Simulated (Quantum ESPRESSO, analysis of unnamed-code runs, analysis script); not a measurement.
Entries from a set of simulations; values are calculated unless marked as measured.

**Where Be_Al puts its levels in AlN (P6_3mc) (Quantum ESPRESSO)**

The cell holds 72 atoms: 35 Al, 36 N and 1 Be. Its edges and angles: a = 9.345 Å, b = 9.345 Å, c = 9.978 Å, α = 90.0°, β = 90.0°, γ = 120.0°. It derives from AlN (space group P6_3mc). Nearest the centre at fractional (0.444, 0.556, 0.500): Be34 at 0.18 Å, N35 at 1.81 Å, N43 at 1.81 Å, N11 at 1.81 Å, N40 at 1.95 Å, Al41 at 3.04 Å, Al33 at 3.04 Å, Al9 at 3.04 Å.

```
method                                                                                                      : Quantum ESPRESSO plane-wave DFT, PBEsol, GBRV 1.5 PBEsol potentials; relaxation of all atoms of a defect supercell (and 2 further levels or steps)
program                                                                                                     : Quantum ESPRESSO 7.5 and analysis script
settings of one run                                                                                         : k points one point (1/4, 1/4, 1/4), cutoff 544.228 eV, 149 bands, valence Al: 3.0, N: 5.0, Be: 4.0 e, potential kinds Al: us, N: us, Be: us, pp set GBRV 1.5 PBEsol, ecut scale 0.9, cell from relaxed with Quantum ESPRESSO at this level in an earlier run
cost                                                                                                        : 2 runs, 6.5 min in all on 4 MPI ranks of Arm Neoverse V1, shared host (the runs of this entry)
notes                                                                                                       : The program’s warnings: the system is metallic, specify occupations. Limits: one k-point off the zone centre stands for the whole zone; PBEsol makes the gap too small and tends to spread out bound carriers.
gap of the host                                                                                             : 4.08 eV
formation energy at charge 0, Fermi level at the valence top, the exchanged atoms from their elements       : 3.29 eV
formation energy at charge minus 1, Fermi level at the valence top, the exchanged atoms from their elements : 3.46 eV
```

With Quantum ESPRESSO, Be_Al has (0/−1) at 0.17 eV from the valence top, in doubt (see the remarks), in a gap of 4.08 eV (charges −1 to 0 were run). The largest correction, 0.315 eV at charge −1, is 0.261 eV from the point charge and 0.054 eV from the shift.

[Logs are printed without paths, hosts, clocks, repeated set-up lines and the standing remarks that a program may print on its own settings, such as how far it seeks lower states.]

[Hosts, paths, dates, database ids (printed as entryN), source tags and the programs' standing remarks are cut or masked in the printed files.]
